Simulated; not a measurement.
# The energy per atom of NbP (I4_1md)

Wanted: NbP (I4_1md) at rest, in the settings of the defect cells.

Program: an electronic-structure code. Level of theory: plane-wave PAW DFT, PBEsol; relaxation of a reference phase for chemical potentials; PAW set soft_1. Results are calculated unless marked as measured.

## (1) The structure

It takes space group I4_1md (No. 109, tetragonal). The conventional cell has a = 3.350 Å, b = 3.350 Å, c = 11.480 Å, α = 90.00°, β = 90.00°, γ = 90.00°. Nb has 6 P at 2.55 Å nearest. Nearest to P lie 6 Nb at 2.55 Å. Farther neighbours are not listed.

## (2) Reference phase

Cell and atoms are relaxed together, until forces and stress fall under their thresholds.

File pbesol/input.yaml:

```yaml
crystal:
  lattice:
    - [-1.6749233, 1.6749233, 5.7401082]
    - [1.6749233, -1.6749233, 5.7401082]
    - [1.6749233, 1.6749233, -5.7401082]
  atoms:
    - { symbol: Nb, position: [0.4998808, 0.4998808, 0.0] }
    - { symbol: Nb, position: [0.2498808, 0.7498808, 0.5] }
    - { symbol: P, position: [0.08274777, 0.08274777, 0.0] }
    - { symbol: P, position: [0.83274777, 0.33274777, 0.5] }
basis:
  ecutwfc: 420
  xc_grid: 2
hamiltonian:
  xc: pbesol
  pseudopotentials: { kind: paw, paw: { folder: soft_1 }, xc_functional: pbe }
kpoints:
  mp_grid: { grid: [16, 16, 16] }
scf:
  occupations: { method: fermi_dirac, width: 0.05 }
  max_iter: 150
output:
  forces: true
  stress: true
relax:
  f_tol: 0.01
  max_steps: 60
  cell: {}
checkpoint:
  write: "../pbesol.run"
  compress: false
  write_wavefunctions: false
  write_every: 100000
```

The run is started by

```sh
> dft run input.yaml --threads 4 --pin off --max-ram 7536MiB --backend cpu --events-out ev --progress --plain --runs-dir out
```

Numbers of over 12 decimals in the logs are rounded to 6 here.

Output:

```text
[... repeated set-up lines and file paths are left out, and long positions are rounded to six places ...]
basis.fft_grid_basis auto: the FFT boxes are laid along the combinations [[1, 0, 1], [0, 1, 1], [0, 0, 1]] of the cell's own vectors, 3.350, 3.350 and 6.210 Å long. The dense box has 24×24×45 points. [...]
Engine: dft, aarch64-unknown-linux-gnu
Pseudopotentials: kind: paw
Pseudopotential: Nb, paw, valence charge 13, recommended cutoff 420 eV (normal), soft_1/Nb.paw
Pseudopotential: P, paw, valence charge 5, recommended cutoff 420 eV (normal), soft_1/P.paw
Functional definition: PBEsol
  exchange = pbesol_x
  correlation = pbesol_c
Crystal: 4 atoms, lattice volume = 64.412 Å³
Basis set: ecut = 420 eV, 1231 PW (Γ), FFT grids on a1+a3, a2+a3, a3, exchange–correlation on 48×48×90 points (8 copies of the dense FFT grid, shifted against one another)
Bands: 22, of which v1, the nominal top of the filled ones, is band 18 counted from 1 (17 counted from 0)
Symmetry: 8 space group operations
Space group: I41md (ITA 109), of the structure as read, at distance tolerance 4.0e-5 Å
k-points: 349 of 4096 (time reversal used)
Non-local potential: Nb, projectors of the file, l = 0: 3, l = 1: 2, l = 2: 2, l = 3: 1
Non-local potential: P, projectors of the file, l = 0: 2, l = 1: 2, l = 2: 1
PAW form: soft (Blöchl's): semilocal exchange-correlation on the pseudo side does not see the compensation charge
PAW frozen core: Nb, regenerated for the run's functional, and the local potential with it (the file was generated under x = pbe(κ = 0.804, μ = 0.219515), c = pbe(β = 0.066725))
PAW frozen core: P, regenerated for the run's functional, and the local potential with it (the file was generated under x = pbe(κ = 0.804, μ = 0.219515), c = pbe(β = 0.066725))
PAW one-centre angular grid: Nb, 590 points (default); XC on 64 Gauss nodes
PAW one-centre angular grid: P, 110 points (default); XC on 64 Gauss nodes
Initial density: superposition of atomic densities (chi_scale 0.1, normalization cell, long waves kept (reshape's long-wave potential 0.00 eV rms))
Initial wavefunctions: pseudopotential atomic-orbital guess
Functional: x = pbesol(κ = 0.804, μ = 0.123457), c = pbesol(β = 0.046)
SCF iter   1: F=—  HF=-10476.825178 eV  |F-HF|=—  |Δ(HF+E_count)|=         —  Δρ=7.03e-2  dr2=4.77e0  ethr=3.10e-3  ⟨swp⟩=6.2  Hψ=41853  notcnv=0
preconditioner: auto → Kerker (q_TF=auto, 2.476 Å⁻¹)  [metal: Δε(μ)=0.012 eV  Ē_g=7.140 eV  σ=0.050 eV  W_gap=0.06  n_scr=12 (ndim 8)  ℏωp=20.7 eV  f_vac=0.000  D(μ)=0.30/eV (n_scr^D=0)]
SCF iter   2: F=—  HF=-10475.616362 eV  |F-HF|=—  |Δ(HF+E_count)|=    1.21e0  Δρ=3.18e-2  dr2=6.96e-1  ethr=3.10e-3  ⟨swp⟩=3.2  Hψ=17436  notcnv=0
SCF iter   3: F=—  HF=-10475.432062 eV  |F-HF|=—  |Δ(HF+E_count)|=   1.84e-1  Δρ=9.38e-3  dr2=3.82e-2  ethr=1.93e-3  ⟨swp⟩=2.4  Hψ=12005  notcnv=0
SCF iter   4: F=—  HF=-10475.425827 eV  |F-HF|=—  |Δ(HF+E_count)|=   6.24e-3  Δρ=1.54e-3  dr2=1.81e-3  ethr=1.06e-4  ⟨swp⟩=2.3  Hψ=13913  notcnv=0
SCF iter   5: F=—  HF=-10475.425505 eV  |F-HF|=—  |Δ(HF+E_count)|=   3.23e-4  Δρ=4.20e-4  dr2=1.85e-4  ethr=5.04e-6  ⟨swp⟩=2.3  Hψ=12549  notcnv=0
SCF iter   6: F=—  HF=-10475.425460 eV  |F-HF|=—  |Δ(HF+E_count)|=   4.43e-5  Δρ=4.89e-5  dr2=2.42e-6  ethr=5.13e-7  ⟨swp⟩=2.0  Hψ=10442  notcnv=0
SCF iter   7: F=—  HF=-10475.425452 eV  |F-HF|=—  |Δ(HF+E_count)|=   8.06e-6  Δρ=9.66e-6  dr2=9.41e-8  ethr=2.78e-10  ⟨swp⟩=3.1  Hψ=32673  notcnv=0
SCF iter   8: F=-10475.425452 eV  HF=-10475.425452 eV  |F-HF|=1.23e-9  |Δ(HF+E_count)|=   1.88e-8  Δρ=1.39e-6  dr2=2.01e-9  ethr=2.61e-10  ⟨swp⟩=3.0  Hψ=26707  notcnv=0
SCF 1 converged in 8 iterations: F = -10475.425452 eV  dr2 = 2.01e-9
  greatest PAW one-centre occupation: 0.997 electrons in one spin orbital (limit 2), on the Nb atom at site 0 (counted from 0), in its partial waves of l = 0
relax step   1: F+E_penalty+E_count = -10475.42545217 eV  Δ(F+E_penalty+E_count) = +0.000e0 eV  max|allowed force component| = 1.614e-2 eV/Å  Δτ_max = 0.0000 Å  P = -6.402 GPa  Ω = 64.412 Å³  (8 SCF iters, dr2 threshold 1.00e-7 eV, accepted)
[... the SCF cycles and remarks between the steps are left out from here to the last step ...]
relax step   2: F+E_penalty+E_count = -10475.44594197 eV  Δ(F+E_penalty+E_count) = -2.049e-2 eV  max|allowed force component| = 1.205e-2 eV/Å  Δτ_max = 0.0082 Å  P = +5.009 GPa  Ω = 60.720 Å³  energy of the carried Pulay correction = +2.875e-4 eV  (5 SCF iters, dr2 threshold 4.00e-7 eV, accepted)
relax step   3: F+E_penalty+E_count = -10475.47080837 eV  Δ(F+E_penalty+E_count) = -2.487e-2 eV  max|allowed force component| = 1.210e-3 eV/Å  Δτ_max = 0.0052 Å  P = -0.229 GPa  Ω = 62.310 Å³  energy of the carried Pulay correction = +1.616e-4 eV  (6 SCF iters, dr2 threshold 4.00e-7 eV, accepted)
relax step   4: F+E_penalty+E_count = -10475.47091551 eV  Δ(F+E_penalty+E_count) = -1.071e-4 eV  max|allowed force component| = 1.295e-3 eV/Å  Δτ_max = 0.0005 Å  P = -0.009 GPa  Ω = 62.233 Å³  energy of the carried Pulay correction = +1.677e-4 eV  (6 SCF iters, dr2 threshold 3.55e-7 eV, accepted)
Initial wavefunctions: pseudopotential atomic-orbital guess (no wavefunctions were taken with the density)
iter 1 solved again at ethr=2.33e-8 eV; its pass at ethr=3.10e-3 eV (dr2=8.40e-6 eV) is discarded
SCF iter   1: F=—  HF=-10475.470766 eV  |F-HF|=—  |Δ(HF+E_count)|=         —  Δρ=2.79e-5  dr2=6.02e-8  ethr=2.33e-8  ⟨swp⟩=3.3  Hψ=63349  notcnv=0
SCF iter   2: F=—  HF=-10475.470758 eV  |F-HF|=—  |Δ(HF+E_count)|=   8.09e-6  Δρ=1.47e-5  dr2=1.62e-8  ethr=1.67e-10  ⟨swp⟩=2.5  Hψ=12922  notcnv=0
SCF iter   3: F=—  HF=-10475.470758 eV  |F-HF|=—  |Δ(HF+E_count)|=   1.60e-8  Δρ=5.35e-7  dr2=5.29e-11  ethr=4.51e-11  ⟨swp⟩=2.3  Hψ=11356  notcnv=0
iter 4 did not close the SCF: its close was put off for the readings that it lacked (scf_convergence_deferred on its scf_iter line)
SCF iter   4: F=-10475.470758 eV  HF=-10475.470758 eV  |F-HF|=1.82e-12  |Δ(HF+E_count)|=  4.37e-11  Δρ=8.97e-8  dr2=3.88e-12  ethr=1.00e-12  ⟨swp⟩=1.1  Hψ=7877  notcnv=0
iter 5 did not close the SCF: its close was put off for the readings that it lacked (scf_convergence_deferred on its scf_iter line)
SCF iter   5: F=-10475.470758 eV  HF=-10475.470758 eV  |F-HF|=0.00e0  |Δ(HF+E_count)|=  1.82e-12  Δρ=1.61e-8  dr2=9.07e-14  ethr=1.00e-12  ⟨swp⟩=1.0  Hψ=7678  notcnv=0
iter 6 did not close the SCF: its close was put off for the readings that it lacked (scf_convergence_deferred on its scf_iter line)
SCF iter   6: F=-10475.470758 eV  HF=-10475.470758 eV  |F-HF|=1.82e-12  |Δ(HF+E_count)|=  1.82e-12  Δρ=3.38e-9  dr2=7.41e-15  ethr=1.00e-12  ⟨swp⟩=1.0  Hψ=7678  notcnv=0
iter 7 did not close the SCF: its close was put off for the readings that it lacked (scf_convergence_deferred on its scf_iter line)
SCF iter   7: F=-10475.470758 eV  HF=-10475.470758 eV  |F-HF|=1.82e-12  |Δ(HF+E_count)|=  1.82e-12  Δρ=7.22e-10  dr2=4.22e-16  ethr=1.00e-12  ⟨swp⟩=1.0  Hψ=7678  notcnv=0
SCF iter   8: F=-10475.470758 eV  HF=-10475.470758 eV  |F-HF|=0.00e0  |Δ(HF+E_count)|=  1.82e-12  Δρ=2.40e-10  dr2=4.94e-17  ethr=1.00e-12  ⟨swp⟩=1.0  Hψ=16752  notcnv=0
SCF 5 converged in 8 iterations: F = -10475.470758 eV  dr2 = 4.94e-17
relax step   5: F+E_penalty+E_count = -10475.47075827 eV  Δ(F+E_penalty+E_count) = +1.572e-4 eV  max|allowed force component| = 1.289e-3 eV/Å  Δτ_max = 0.0000 Å  P = -0.010 GPa  Ω = 62.233 Å³  stress off target by 2.56e-2 GPa  SCF on the basis re-selected at this cell (its energy is not comparable with the rows above)  (8 SCF iters)
basis re-selected at this cell: Δ(F+E_penalty+E_count) = +1.572e-4 eV, ΔP = -0.001 GPa vs the last step (what re-selecting the basis moved, of the pressure what is left beyond the Pulay correction that the steps carried, after the strain that the cell walked [...]
SCF converged after 8 iterations
Free energy (F): -10475.470758 eV
Harris-Foulkes:  -10475.470758 eV  (|F-HF|=0.00e0)
Internal energy: -10475.466580 eV  (E = F + TS)
E sigma→0 (E₀):  -10475.468669 eV
Entropy (-TS):   -0.004178 eV (-1.044 meV/atom)
Fermi energy:    15.350045 eV
--- Per-component energies (eV) ---
  E_band       = -128.166006
  E_kinetic    = 890.656044
  E_local      = -1588.624900  (includes V_loc(G=0)·N_el)
  E_nonlocal   = 255.889467
  E_hartree    = 547.342395
  E_xc         = -478.338571
  E_vxc        = -528.582882  (∫ρ·V_xc dr)
  E_paw        = -7138.949160  (= ΣΔE_a)
  E_vpaw       = -252.188609  (= ΣTr[D̂ρ^β])
  E_aug_tail   = 0.000085  (compensation charges beyond the density's cutoff)
  E_ewald      = -2963.911551
  E_core_change = 0.469611  (= ΣΔE_core)
  E_smearing   = -0.004178  (= −TS)
  E_closure    = 0.000000  (closes the sum)
  Σ components = -10475.470758   (vs F -10475.470758, Δ=0.00e0)
--- Forces (eV/Å), atoms counted from 1 ---
  atom   1  Nb    -0.00000000     0.00000000    -0.00128875
  atom   2  Nb     0.00000000     0.00000000    -0.00128875
  atom   3  P     -0.00000000    -0.00000000     0.00128874
  atom   4  P      0.00000000     0.00000000     0.00128874
  max |Σ_I F_I| component: 2.49e-8 eV/Å
--- Stress (GPa, compression-positive) ---
       -0.002231      -0.000000      -0.000000
       -0.000000      -0.002231       0.000000
       -0.000000       0.000000      -0.025627
  P = ⅓ Tr σ = -0.0100 GPa (-0.100 kbar)
--- Relaxed structure (4 steps of the walk, 4 accepted, 1 SCFs on fresh bases) ---
  F+E_penalty+E_count = -10475.47075827 eV   max|allowed force component| = 1.289e-3 eV/Å   (the final SCF, on the basis selected at the relaxed cell)
  cell:  # Å, volume = 62.2329 Å³
    - [-1.660213, 1.660213, 5.644591]
    - [1.660213, -1.660213, 5.644591]
    - [1.660213, 1.660213, -5.644591]
  atoms:
    - { symbol: Nb, position: [0.500191, 0.500191, 0] }
    - { symbol: Nb, position: [0.250191, 0.750191, 0.500000] }
    - { symbol: P, position: [0.082437, 0.082437, 0] }
    - { symbol: P, position: [0.832437, 0.332437, 0.500000] }
```

Wall time 2 min (4 threads of Arm Neoverse N1, shared host); peak memory 0.76 GiB.

Step by step:

| step | energy less that of the first step (eV) | largest force component (eV/Å) | pressure (GPa) | volume (Å³) |
| --- | --- | --- | --- | --- |
| 1 | 0.0000 | 0.0161 | -6.40 | 64.41 |
| 2 | -0.0205 | 0.0121 | 5.01 | 60.72 |
| 3 | -0.0454 | 0.0012 | -0.23 | 62.31 |
| 4 | -0.0455 | 0.0013 | -0.01 | 62.23 |
| 5* | -0.0453 | 0.0013 | -0.01 | 62.23 |

Relaxation steps marked * repeat the geometry before them on a plane-wave basis chosen anew for their cell, so energy and pressure can jump there.

The run keeps the 8 symmetry operations that it works with, so distortions that break them were not tested.

| conventional cell, symmetrised | before | after | change |
| --- | --- | --- | --- |
| a (Å) | 3.350 | 3.320 | -0.9 % |
| b (Å) | 3.350 | 3.320 | -0.9 % |
| c (Å) | 11.480 | 11.289 | -1.7 % |
| volume (Å³/atom) | 16.10 | 15.56 | -3.4 % |

Final coordinates:

```xyz
4
Lattice="-1.6602 1.6602 5.6446 1.6602 -1.6602 5.6446 1.6602 1.6602 -5.6446" Properties=species:S:1:pos:R:3 pbc="T T T"
Nb    0.0000    0.0000    5.6468
Nb    1.6602    0.0000    2.8245
P     0.0000    0.0000    0.9306
P     0.0000    1.6602    3.7529
```

This step gave:

* energy per atom on the program's zero: -2618.8672 eV

The relaxation ends with a largest force component of 0.0013 eV/Å and a pressure of -0.01 GPa.

## (3) Summary of results

* formation energy from Nb (bcc) and P (black phosphorus): -1.107 eV/atom
* volume per atom, start and end: 16.10 and 15.56 Å³
* cell vectors at the end, lengths: 6.113, 6.113, 6.113 Å

In words: The cell shrank by 3.4 % in volume. The energy per atom is on the program's own zero and has a meaning only in differences between runs alike.

[Logs are printed without paths, hosts, clocks, repeated set-up lines and the standing remarks that a program may print on its own settings, such as how far it seeks lower states.]

[Elemental Th, Pa, Ac and Ra were run at their measured lattice, without relaxation.]

[Hosts, paths, dates, database ids (printed as entryN), source tags and the programs' standing remarks are cut or masked in the printed files.]
